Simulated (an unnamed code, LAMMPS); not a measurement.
## Which site? a vacancy of Ti in glassy 74TiO2-26ZrO2 (mol %) (105 atoms)

At which site of glassy 74TiO2-26ZrO2 (mol %) (105 atoms) does a vacancy of Ti cost least, and what about the site decides it?

Calculated with the unnamed code; Kohn-Sham DFT, revPBE, PAW (set soft_2), plane waves.

### Step 1. Starting point

The cell holds 105 atoms: 26 Ti, 9 Zr and 70 O. Cell: a = 11.076 Å, b = 11.076 Å, c = 11.076 Å, α = 90.0°, β = 90.0°, γ = 90.0°. 105 atoms (26 Ti, 9 Zr, 70 O) placed at random at 3.98 g/cm³, melted at 4000 K for 10 ps at fixed volume with the Morse and Coulomb pair potential with partial charges (Pedone, Malavasi, Menziani, Cormack and Segre, J. Phys. Chem. B 110, 11780 (2006)). Quenched from 4000 K to 300 K at 50 K/ps and fixed volume, held 10 ps at zero pressure, then minimised at fixed cell.

Limits known from the start: The quench rate of 50 K/ps is orders of magnitude faster than experiment, which tends to freeze in extra defects. The starting topology of bonds comes from the classical model, and needn't be the one that DFT or experiment would give. Only the Γ point is sampled, in a cell whose shortest periodic width is 11 Å.

### Step 2. Single point at the start

A single point comes first, to see the forces before anything moves.

input.yaml

```yaml
crystal:
  lattice:
    - [11.07581, 0.0, 0.0]
    - [0.0, 11.07581, 0.0]
    - [0.0, 0.0, 11.07581]
  atoms:
    - { symbol: Ti, position: [0.18823, 0.19801, 0.67109] }
    - { symbol: Ti, position: [0.61608, 0.58385, 0.71554] }
    - { symbol: Ti, position: [0.70084, 0.85871, 0.78781] }
    - { symbol: Ti, position: [0.34767, 0.19834, 0.42061] }
    - { symbol: Ti, position: [0.44547, 0.00042, 0.66536] }
    - { symbol: Ti, position: [0.30785, 0.9275, 0.21832] }
    - { symbol: Ti, position: [0.5606, 0.58396, 0.37109] }
    - { symbol: Ti, position: [0.56582, 0.92492, 0.38684] }
    - { symbol: Ti, position: [0.2123, 0.41703, 0.2158] }
    - { symbol: Ti, position: [0.61395, 0.25841, 0.26262] }
    - { symbol: Ti, position: [0.48757, 0.52923, 0.08749] }
    - { symbol: Ti, position: [0.74828, 0.25003, 0.61022] }
    - { symbol: Ti, position: [0.8676, 0.36454, 0.36847] }
    - { symbol: Ti, position: [0.79507, 0.72551, 0.22001] }
    - { symbol: Ti, position: [0.44881, 0.30555, 0.70971] }
    - { symbol: Ti, position: [0.19611, 0.38432, 0.91299] }
    - { symbol: Ti, position: [0.03992, 0.73549, 0.61014] }
    - { symbol: Ti, position: [0.84822, 0.56056, 0.95226] }
    - { symbol: Ti, position: [0.2098, 0.91656, 0.80791] }
    - { symbol: Ti, position: [0.72478, 0.01677, 0.10922] }
    - { symbol: Ti, position: [0.8626, 0.9678, 0.48989] }
    - { symbol: Ti, position: [0.26406, 0.48429, 0.50592] }
    - { symbol: Ti, position: [0.0415, 0.99731, 0.07421] }
    - { symbol: Ti, position: [0.36922, 0.63099, 0.8126] }
    - { symbol: Ti, position: [0.99521, 0.42421, 0.67776] }
    - { symbol: Ti, position: [0.10828, 0.7511, 0.29664] }
    - { symbol: Zr, position: [0.42332, 0.13327, 0.99104] }
    - { symbol: Zr, position: [0.33585, 0.74708, 0.50427] }
    - { symbol: Zr, position: [0.16602, 0.71086, 0.99388] }
    - { symbol: Zr, position: [0.52508, 0.80975, 0.07312] }
    - { symbol: Zr, position: [0.94041, 0.2677, 0.07432] }
    - { symbol: Zr, position: [0.11081, 0.13721, 0.34557] }
    - { symbol: Zr, position: [0.9311, 0.10446, 0.77657] }
    - { symbol: Zr, position: [0.80502, 0.64639, 0.5231] }
    - { symbol: Zr, position: [0.6769, 0.2944, 0.94186] }
    - { symbol: O, position: [0.58702, 0.95681, 0.72665] }
    - { symbol: O, position: [0.09528, 0.8308, 0.71697] }
    - { symbol: O, position: [0.199, 0.1688, 0.51256] }
    - { symbol: O, position: [0.13598, 0.65482, 0.16725] }
    - { symbol: O, position: [0.47825, 0.91516, 0.24667] }
    - { symbol: O, position: [0.13558, 0.05985, 0.74824] }
    - { symbol: O, position: [0.72537, 0.7359, 0.67614] }
    - { symbol: O, position: [0.75292, 0.27238, 0.44122] }
    - { symbol: O, position: [0.83139, 0.33296, 0.2144] }
    - { symbol: O, position: [0.13059, 0.72465, 0.47735] }
    - { symbol: O, position: [0.12038, 0.9047, 0.19954] }
    - { symbol: O, position: [0.11494, 0.89932, 0.95956] }
    - { symbol: O, position: [0.84453, 0.39434, 0.97174] }
    - { symbol: O, position: [0.80315, 0.62541, 0.09568] }
    - { symbol: O, position: [0.65209, 0.79917, 0.92804] }
    - { symbol: O, position: [0.59512, 0.43238, 0.29939] }
    - { symbol: O, position: [0.27526, 0.80186, 0.33338] }
    - { symbol: O, position: [0.8822, 0.51468, 0.41492] }
    - { symbol: O, position: [0.51269, 0.77936, 0.4479] }
    - { symbol: O, position: [0.03748, 0.13507, 0.17299] }
    - { symbol: O, position: [0.3078, 0.04613, 0.10529] }
    - { symbol: O, position: [0.28786, 0.61136, 0.63273] }
    - { symbol: O, position: [0.51414, 0.23818, 0.85811] }
    - { symbol: O, position: [0.83626, 0.94592, 0.80308] }
    - { symbol: O, position: [0.73782, 0.55183, 0.8229] }
    - { symbol: O, position: [0.24448, 0.27436, 0.29861] }
    - { symbol: O, position: [0.94077, 0.7521, 0.28744] }
    - { symbol: O, position: [0.48732, 0.213, 0.35017] }
    - { symbol: O, position: [0.77555, 0.21941, 0.7893] }
    - { symbol: O, position: [0.95701, 0.60144, 0.64333] }
    - { symbol: O, position: [0.35414, 0.0061, 0.84863] }
    - { symbol: O, position: [0.71321, 0.66919, 0.35491] }
    - { symbol: O, position: [0.09899, 0.38097, 0.09594] }
    - { symbol: O, position: [0.26521, 0.31862, 0.76114] }
    - { symbol: O, position: [0.35026, 0.47003, 0.14764] }
    - { symbol: O, position: [0.64027, 0.55615, 0.55165] }
    - { symbol: O, position: [0.45951, 0.64145, 0.9674] }
    - { symbol: O, position: [0.12706, 0.43814, 0.58392] }
    - { symbol: O, position: [0.77696, 0.16315, 0.03179] }
    - { symbol: O, position: [0.68811, 0.10314, 0.24601] }
    - { symbol: O, position: [0.2741, 0.76262, 0.84731] }
    - { symbol: O, position: [0.84474, 0.38444, 0.62879] }
    - { symbol: O, position: [0.00549, 0.14106, 0.94586] }
    [... 21 atom lines left out ...]
    - { symbol: O, position: [0.49564, 0.69332, 0.7297] }
    - { symbol: O, position: [0.00095, 0.28135, 0.38038] }
    - { symbol: O, position: [0.32745, 0.88869, 0.62866] }
    - { symbol: O, position: [0.02586, 0.24263, 0.68466] }
    - { symbol: O, position: [0.55114, 0.23876, 0.10165] }
    - { symbol: O, position: [0.33168, 0.80684, 0.08918] }
kpoints:
  mp_grid: { grid: [1, 1, 1] }
hamiltonian:
  xc: revpbe
scf:
  occupations: { method: fixed }
output:
  forces: true
```

The run is started by

```sh
dft run input.yaml --threads 4 --pin off --max-ram 8192MiB --backend cpu --events-out ev --progress --plain --runs-dir out
```

Numbers of over 12 decimals in the logs are rounded to 6 here.

The program printed:

```text
Engine: dft, aarch64-unknown-linux-gnu
Pseudopotentials: kind: paw
Pseudopotential: Ti, paw, valence charge 12, recommended cutoff 420 eV (normal), Ti.paw
Pseudopotential: Zr, paw, valence charge 12, recommended cutoff 420 eV (normal), Zr.paw
Pseudopotential: O, paw, valence charge 6, recommended cutoff 420 eV (normal), O.paw
[... 5 lines on functional and potentials left out ...]
Crystal: 105 atoms, lattice volume = 1358.709 Å³
Basis set: ecut = 420 eV, 26745 PW (Γ), exchange–correlation on 150×150×150 points (8 copies of the dense FFT grid, shifted against one another)
Bands: 525, of which v1, the nominal top of the filled ones, is band 420 counted from 1 (419 counted from 0)
Symmetry: 1 space group operations
Space group: P1 (ITA 1), of the structure as read, at distance tolerance 1.1e-4 Å
k-points: 1
[... 10 lines on functional and potentials left out ...]
Initial density: superposition of atomic densities (neutral atoms: chi_scale 0, normalization atom), corrected by the library's trained network
Initial wavefunctions: pseudopotential atomic-orbital guess
Functional: x = revpbe(κ = 1.245, μ = 0.219515), c = pbe(β = 0.066725)
SCF iter   1: F=—  HF=-142717.683008 eV  |F-HF|=—  |Δ(HF+E_count)|=         —  Δρ=5.83e-3  dr2=4.41e-1  ethr=1.77e-3  ⟨swp⟩=3.0  Hψ=1606  notcnv=0  defer=97
preconditioner: auto → Resta (q_TF=auto, 2.518 Å⁻¹)  ε∞=6.8  [insulator: Δε(μ)=2.224 eV  Ē_g=9.901 eV  n_scr=364 (ndim 8)  ℏωp=23.8 eV  f_vac=0.093  ε∞_Penn≈6.8]
SCF iter   2: F=—  HF=-142717.640543 eV  |F-HF|=—  |Δ(HF+E_count)|=   4.25e-2  Δρ=3.20e-3  dr2=9.29e-2  ethr=5.25e-5  ⟨swp⟩=3.0  Hψ=947  notcnv=0  defer=103
SCF iter   3: F=—  HF=-142717.642135 eV  |F-HF|=—  |Δ(HF+E_count)|=   1.59e-3  Δρ=1.63e-3  dr2=3.87e-2  ethr=1.11e-5  ⟨swp⟩=3.0  Hψ=817  notcnv=0  defer=103
SCF iter   4: F=—  HF=-142717.645577 eV  |F-HF|=—  |Δ(HF+E_count)|=   3.44e-3  Δρ=5.69e-4  dr2=6.12e-3  ethr=4.61e-6  ⟨swp⟩=3.0  Hψ=642  notcnv=0  defer=103
SCF iter   5: F=—  HF=-142717.646973 eV  |F-HF|=—  |Δ(HF+E_count)|=   1.40e-3  Δρ=3.16e-4  dr2=1.54e-3  ethr=7.29e-7  ⟨swp⟩=2.0  Hψ=639  notcnv=0  defer=103
SCF iter   6: F=—  HF=-142717.648072 eV  |F-HF|=—  |Δ(HF+E_count)|=   1.10e-3  Δρ=1.69e-4  dr2=4.64e-4  ethr=1.84e-7  ⟨swp⟩=2.0  Hψ=703  notcnv=0  defer=100
SCF iter   7: F=—  HF=-142717.648448 eV  |F-HF|=—  |Δ(HF+E_count)|=   3.76e-4  Δρ=9.27e-5  dr2=1.28e-4  ethr=5.53e-8  ⟨swp⟩=2.0  Hψ=787  notcnv=0  defer=97
SCF iter   8: F=—  HF=-142717.648495 eV  |F-HF|=—  |Δ(HF+E_count)|=   4.77e-5  Δρ=3.84e-5  dr2=2.47e-5  ethr=1.53e-8  ⟨swp⟩=2.0  Hψ=661  notcnv=0  defer=97
SCF iter   9: F=—  HF=-142717.645178 eV  |F-HF|=—  |Δ(HF+E_count)|=   3.32e-3  Δρ=2.60e-5  dr2=1.11e-5  ethr=2.94e-9  ⟨swp⟩=2.0  Hψ=940  notcnv=0  defer=98
SCF iter  10: F=—  HF=-142717.645183 eV  |F-HF|=—  |Δ(HF+E_count)|=   5.08e-6  Δρ=1.34e-5  dr2=2.96e-6  ethr=1.32e-9  ⟨swp⟩=2.0  Hψ=847  notcnv=0  defer=98
SCF iter  11: F=—  HF=-142717.645185 eV  |F-HF|=—  |Δ(HF+E_count)|=   1.41e-6  Δρ=5.62e-6  dr2=5.57e-7  ethr=3.52e-10  ⟨swp⟩=2.0  Hψ=811  notcnv=0  defer=98
SCF iter  12: F=—  HF=-142717.645185 eV  |F-HF|=—  |Δ(HF+E_count)|=   5.44e-7  Δρ=3.59e-6  dr2=2.14e-7  ethr=6.63e-11  ⟨swp⟩=2.0  Hψ=813  notcnv=0  defer=98
SCF iter  13: F=-142717.645185 eV  HF=-142717.645185 eV  |F-HF|=1.37e-8  |Δ(HF+E_count)|=   1.75e-7  Δρ=2.04e-6  dr2=6.76e-8  ethr=1.19e-11  ⟨swp⟩=4.0  Hψ=1576  notcnv=0
SCF 1 converged in 13 iterations: F = -142717.645185 eV  dr2 = 6.76e-8
  greatest PAW one-centre occupation: 0.999 electrons in one spin orbital (limit 2), on the Ti atom at site 5 (counted from 0), in its partial waves of l = 0
SCF converged after 13 iterations
Free energy (F): -142717.645185 eV
Harris-Foulkes:  -142717.645185 eV  (|F-HF|=1.37e-8)
Internal energy: -142717.645185 eV  (E = F + TS)
E sigma→0 (E₀):  -142717.645185 eV
Fermi energy:    7.113884 eV
--- Per-component energies (eV) ---
  E_band       = -7870.493559
  E_kinetic    = 22382.173135
  E_local      = -64683.306672  (includes V_loc(G=0)·N_el)
  E_nonlocal   = 4057.619282
  E_hartree    = 24710.234141
  E_xc         = -9213.007188
  E_vxc        = -11526.863119  (∫ρ·V_xc dr)
  E_paw        = -65011.085208  (= ΣΔE_a)
  E_vpaw       = -7520.756885  (= ΣTr[D̂ρ^β])
  E_aug_tail   = 0.173323  (compensation charges beyond the density's cutoff)
  E_ewald      = -54957.877252
  E_core_change = -2.568747  (= ΣΔE_core)
  E_smearing   = -0.000000  (= −TS)
  E_closure    = 0.000000  (closes the sum)
  Σ components = -142717.645185   (vs F -142717.645185, Δ=0.00e0)
--- Forces (eV/Å), atoms counted from 1 ---
  atom   1  Ti    -0.20123830     0.36368838     0.68113162
  atom   2  Ti    -0.36956342    -0.10699648    -0.15833072
  atom   3  Ti     0.25319087    -0.52575670     0.08803262
  atom   4  Ti    -0.81172436    -0.10123991     0.29139952
  atom   5  Ti    -0.84667073    -0.49153258     0.24921123
  atom   6  Ti     0.19485601     0.17171516    -1.12259174
  atom   7  Ti    -0.58614312    -1.28628431    -0.66176017
  atom   8  Ti    -1.33616825    -0.41669905     0.80267639
  atom   9  Ti     0.28971011    -0.08677195    -0.03784242
  atom  10  Ti     0.79000175     0.31698149    -1.35025069
  atom  11  Ti     0.24230300     0.58165682    -0.11578560
  atom  12  Ti     1.07259119    -0.10527832    -0.24903865
  atom  13  Ti    -0.17278959    -0.84412844     0.13324668
  atom  14  Ti     0.05681891     0.20426557     0.29685689
[...]
atom 104  O      0.19248086     0.15860325     0.51140585
  atom 105  O      0.46832801    -0.14317302    -0.43706227
  max |Σ_I F_I| component: 6.53e-5 eV/Å
```

It took 47 s on 4 threads of Arm Neoverse N1, shared host; peak memory 2 GiB.

The r.m.s. force at the start is 0.66 eV/Å.

### Step 3. Relaxation

With the cell held, the atoms are moved downhill towards a nearby minimum.

input.yaml

```yaml
crystal:
  lattice:
    - [11.07581, 0.0, 0.0]
    - [0.0, 11.07581, 0.0]
    - [0.0, 0.0, 11.07581]
  atoms:
    [... the 105 atom lines of step 2 ...]
kpoints:
  mp_grid: { grid: [1, 1, 1] }
hamiltonian:
  xc: revpbe
scf:
  occupations: { method: fixed }
output:
  forces: true
relax:
  f_tol: 0.05
  max_steps: 120
```

The program printed:

```text
[...]
Crystal: 105 atoms, lattice volume = 1358.709 Å³
Basis set: ecut = 420 eV, 26745 PW (Γ), exchange–correlation on 150×150×150 points (8 copies of the dense FFT grid, shifted against one another)
Bands: 525, of which v1, the nominal top of the filled ones, is band 420 counted from 1 (419 counted from 0)
Symmetry: 1 space group operations
[...]
k-points: 1
[...]
SCF iter   1: F=—  HF=-142717.683007 eV  |F-HF|=—  |Δ(HF+E_count)|=         —  Δρ=5.83e-3  dr2=4.41e-1  ethr=1.77e-3  ⟨swp⟩=3.0  Hψ=1606  notcnv=0  defer=97
[...]
SCF iter   7: F=—  HF=-142717.645067 eV  |F-HF|=—  |Δ(HF+E_count)|=   3.70e-4  Δρ=9.34e-5  dr2=1.30e-4  ethr=5.45e-8  ⟨swp⟩=2.0  Hψ=787  notcnv=0  defer=103
SCF iter   8: F=-142717.645170 eV  HF=-142717.645145 eV  |F-HF|=2.47e-5  |Δ(HF+E_count)|=   7.81e-5  Δρ=3.87e-5  dr2=2.49e-5  ethr=7.44e-9  ⟨swp⟩=2.0  Hψ=1607  notcnv=0
SCF 1 converged in 8 iterations: F = -142717.645170 eV  dr2 = 2.49e-5
[...]
relax step   1: F+E_penalty+E_count = -142717.64516970 eV  Δ(F+E_penalty+E_count) = +0.000e0 eV  max|allowed force component| = 2.494e0 eV/Å  Δτ_max = 0.0000 Å  (8 SCF iters, dr2 threshold 6.25e-5 eV, accepted)
[...]
relax step   2: F+E_penalty+E_count = -142720.08043643 eV  Δ(F+E_penalty+E_count) = -2.435e0 eV  max|allowed force component| = 1.258e0 eV/Å  Δτ_max = 0.1360 Å  (8 SCF iters, dr2 threshold 1.00e-4 eV, accepted)
[...]
relax step   3: F+E_penalty+E_count = -142720.82524100 eV  Δ(F+E_penalty+E_count) = -7.448e-1 eV  max|allowed force component| = 9.113e-1 eV/Å  Δτ_max = 0.0715 Å  (7 SCF iters, dr2 threshold 9.88e-5 eV, accepted)
relax step   4: F+E_penalty+E_count = -142721.49275937 eV  Δ(F+E_penalty+E_count) = -6.675e-1 eV  max|allowed force component| = 4.203e-1 eV/Å  Δτ_max = 0.2000 Å  (8 SCF iters, dr2 threshold 1.00e-4 eV, accepted)
relax step   5: F+E_penalty+E_count = -142721.87813173 eV  Δ(F+E_penalty+E_count) = -3.854e-1 eV  max|allowed force component| = 5.708e-1 eV/Å  Δτ_max = 0.2000 Å  (9 SCF iters, dr2 threshold 3.76e-5 eV, accepted)
relax step   6: F+E_penalty+E_count = -142721.95305423 eV  Δ(F+E_penalty+E_count) = -7.492e-2 eV  max|allowed force component| = 6.616e-1 eV/Å  Δτ_max = 0.1529 Å  (8 SCF iters, dr2 threshold 6.93e-5 eV, accepted)
relax step   7: F+E_penalty+E_count = -142722.25874951 eV  Δ(F+E_penalty+E_count) = -3.057e-1 eV  max|allowed force component| = 3.265e-1 eV/Å  Δτ_max = 0.2000 Å  (8 SCF iters, dr2 threshold 1.00e-4 eV, accepted)
relax step   8: F+E_penalty+E_count = -142722.28799668 eV  Δ(F+E_penalty+E_count) = -2.925e-2 eV  max|allowed force component| = 7.044e-1 eV/Å  Δτ_max = 0.2000 Å  (9 SCF iters, dr2 threshold 2.60e-5 eV, accepted)
relax step   9: F+E_penalty+E_count = -142722.36045761 eV  Δ(F+E_penalty+E_count) = -7.246e-2 eV  max|allowed force component| = 3.788e-1 eV/Å  Δτ_max = 0.0858 Å  (7 SCF iters, dr2 threshold 1.00e-4 eV, accepted)
relax step  10: F+E_penalty+E_count = -142722.40131262 eV  Δ(F+E_penalty+E_count) = -4.086e-2 eV  max|allowed force component| = 2.610e-1 eV/Å  Δτ_max = 0.2000 Å  (8 SCF iters, dr2 threshold 4.15e-5 eV, accepted)
relax step  11: F+E_penalty+E_count = -142722.45460932 eV  Δ(F+E_penalty+E_count) = -5.330e-2 eV  max|allowed force component| = 1.269e-1 eV/Å  Δτ_max = 0.0629 Å  (7 SCF iters, dr2 threshold 1.97e-5 eV, accepted)
relax step  12: F+E_penalty+E_count = -142722.45097474 eV  Δ(F+E_penalty+E_count) = +3.635e-3 eV  max|allowed force component| = 3.461e-1 eV/Å  Δτ_max = 0.2000 Å  (10 SCF iters, dr2 threshold 3.80e-6 eV, rejected (line search))
relax step  13: F+E_penalty+E_count = -142722.49355956 eV  Δ(F+E_penalty+E_count) = -3.895e-2 eV  max|allowed force component| = 1.476e-1 eV/Å  Δτ_max = 0.1000 Å  (12 SCF iters, accepted)
relax step  14: F+E_penalty+E_count = -142722.51133780 eV  Δ(F+E_penalty+E_count) = -1.778e-2 eV  max|allowed force component| = 1.267e-1 eV/Å  Δτ_max = 0.1000 Å  (9 SCF iters, dr2 threshold 5.14e-6 eV, accepted)
relax step  15: F+E_penalty+E_count = -142722.51209292 eV  Δ(F+E_penalty+E_count) = -7.551e-4 eV  max|allowed force component| = 1.358e-1 eV/Å  Δτ_max = 0.0397 Å  (7 SCF iters, dr2 threshold 1.18e-5 eV, accepted)
relax step  16: F+E_penalty+E_count = -142722.44933096 eV  Δ(F+E_penalty+E_count) = +6.276e-2 eV  max|allowed force component| = 3.269e-1 eV/Å  Δτ_max = 0.2000 Å  (9 SCF iters, dr2 threshold 1.36e-5 eV, rejected (line search))
relax step  17: F+E_penalty+E_count = -142722.52449015 eV  Δ(F+E_penalty+E_count) = -1.240e-2 eV  max|allowed force component| = 1.032e-1 eV/Å  Δτ_max = 0.1000 Å  (12 SCF iters, accepted)
relax step  18: F+E_penalty+E_count = -142722.52743985 eV  Δ(F+E_penalty+E_count) = -2.950e-3 eV  max|allowed force component| = 8.931e-2 eV/Å  Δτ_max = 0.1000 Å  (8 SCF iters, dr2 threshold 6.14e-6 eV, accepted)
relax step  19: F+E_penalty+E_count = -142722.53311821 eV  Δ(F+E_penalty+E_count) = -5.678e-3 eV  max|allowed force component| = 5.900e-2 eV/Å  Δτ_max = 0.0242 Å  (7 SCF iters, dr2 threshold 4.60e-6 eV, accepted)
relax step  20: F+E_penalty+E_count = -142722.51128499 eV  Δ(F+E_penalty+E_count) = +2.183e-2 eV  max|allowed force component| = 1.187e-1 eV/Å  Δτ_max = 0.0992 Å  (12 SCF iters, rejected (line search))
[...]
relax step  21: F+E_penalty+E_count = -142722.53453622 eV  Δ(F+E_penalty+E_count) = -1.418e-3 eV  max|allowed force component| = 4.535e-2 eV/Å  Δτ_max = 0.0161 Å  (11 SCF iters, accepted)
SCF converged after 11 iterations
Free energy (F): -142722.534536 eV
[...]
Internal energy: -142722.534536 eV  (E = F + TS)
E sigma→0 (E₀):  -142722.534536 eV
Fermi energy:    6.984718 eV
[...]
Σ components = -142722.534536   (vs F -142722.534536, Δ=0.00e0)
--- Forces (eV/Å), atoms counted from 1 ---
  atom   1  Ti    -0.00638459    -0.00249226     0.03370372
  atom   2  Ti     0.02043413    -0.00807048     0.01465795
  atom   3  Ti     0.01522209     0.00195511    -0.00707340
  atom   4  Ti     0.00040134     0.00281414     0.00116950
[...]
atom 105  O      0.00085612     0.00334973     0.00999376
  max |Σ_I F_I| component: 9.88e-5 eV/Å
--- Relaxed structure (21 steps of the walk, 18 accepted, 0 SCFs on fresh bases) ---
  F+E_penalty+E_count = -142722.53453622 eV   max|allowed force component| = 4.535e-2 eV/Å
  atoms:
    - { symbol: Ti, position: [0.167238, 0.195125, 0.668886] }
    - { symbol: Ti, position: [0.595667, 0.571126, 0.710469] }
    - { symbol: Ti, position: [0.707292, 0.830902, 0.791981] }
    - { symbol: Ti, position: [0.368078, 0.158868, 0.457003] }
[...]
- { symbol: O, position: [0.369327, 0.846129, 0.078710] }
```

Elapsed: 16 min, on 4 threads; peak memory 2 GiB; 53 min of CPU time.

The relaxation converged after 21 steps, 4.89 eV below its start, with a largest force component of 0.045 eV/Å.

(Continued in part 2 of 3.)

[Logs are printed without paths, hosts, clocks, repeated set-up lines and the standing remarks that a program may print on its own settings, such as how far it seeks lower states.]

[Hosts, paths, dates, database ids (printed as entryN), source tags and the programs' standing remarks are cut or masked in the printed files.]
